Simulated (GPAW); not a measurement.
Two runs on SnSe (Pnma).

The database entry behind the starting cell differs from later determinations by our own check (an axis about 0.9 % long against later determinations), so it need not match the best structure at ambient conditions.

It takes space group Pnma (No. 62, orthorhombic). The conventional cell has a = 11.420 Å, b = 4.190 Å, c = 4.460 Å, α = 90.00°, β = 90.00°, γ = 90.00°. Nearest to Sn lie 5 Se at 2.69 to 3.32 Å. Nearest to Se lie 5 Sn at 2.69 to 3.32 Å. Farther neighbours and most contacts between anions are not listed.

```xyz
8
Lattice="11.4200 0.0000 0.0000 0.0000 4.1900 0.0000 0.0000 0.0000 4.4600" Properties=species:S:1:pos:R:3 pbc="T T T"
Sn    1.4047    1.0475    0.4059
Sn    4.3053    3.1425    2.6359
Sn    7.1147    1.0475    1.8241
Sn   10.0153    3.1425    4.0541
Se    4.0769    1.0475    0.0714
Se    1.6331    3.1425    2.3014
Se    9.7869    1.0475    2.1586
Se    7.3431    3.1425    4.3886
```

The cell and positions come from the Crystallography Open Database and are kept as given unless a step says otherwise.

The first (GPAW, G0W0 on PBE, PAW, 2×4×4 mesh, 333 bands, screening to 78 eV, Godby-Needs plasmon pole) moved the gap on the mesh from 1.07 eV to 1.19 eV.

What gap does the second give (GPAW, G0W0 on PBE, PAW, 2×4×4 mesh, 333 bands, screening to 78 eV, full frequency, Hilbert transform)?

1.21 eV, that is +0.02 eV from the first. These two treatments agree here; that need not hold for other pole counts or grids.

These stock PAW sets were not made for GW; the filled d or f shell of Se lies in the frozen core, which bears on start and correction.

In the G0W0 run levels were corrected at 3 k points alone, so a gap called «on the mesh» is the least over those, and an edge elsewhere would be missed.

Wall times in the study that this comes from, which may hold more runs than are used here (GPAW, PBE, SnSe, 8 atoms, cutoff 450 eV), all on 8 MPI ranks of Arm Neoverse V1, shared host:

| run | k-mesh | bands | screening cutoff | frequencies | wall time |
| --- | --- | --- | --- | --- | --- |
| SCF | 2×6×6 | – | – | – | 58 s |
| states at fixed density | 2×4×4 | 728 | – | – | 6.2 min |
| G0W0 | 2×4×4 | 333 | 78 eV | plasmon pole | 12 min |
| G0W0 | 2×4×4 | 333 | 78 eV | full frequency | 18 min |

Each time is that of one step. Some steps read the files of earlier runs, which need not all be listed here.

[Paths, hosts, dates, memory and timing lines, banners, echoed tables and standing remarks are left out of the program output.]

[Logs are printed without paths, hosts, clocks, repeated set-up lines and the standing remarks that a program may print on its own settings, such as how far it seeks lower states.]

[Runs of the session that timed out or met a known fault of the program may be left out.]

[Hosts, paths, dates, database ids (printed as entryN), source tags and the programs' standing remarks are cut or masked in the printed files.]
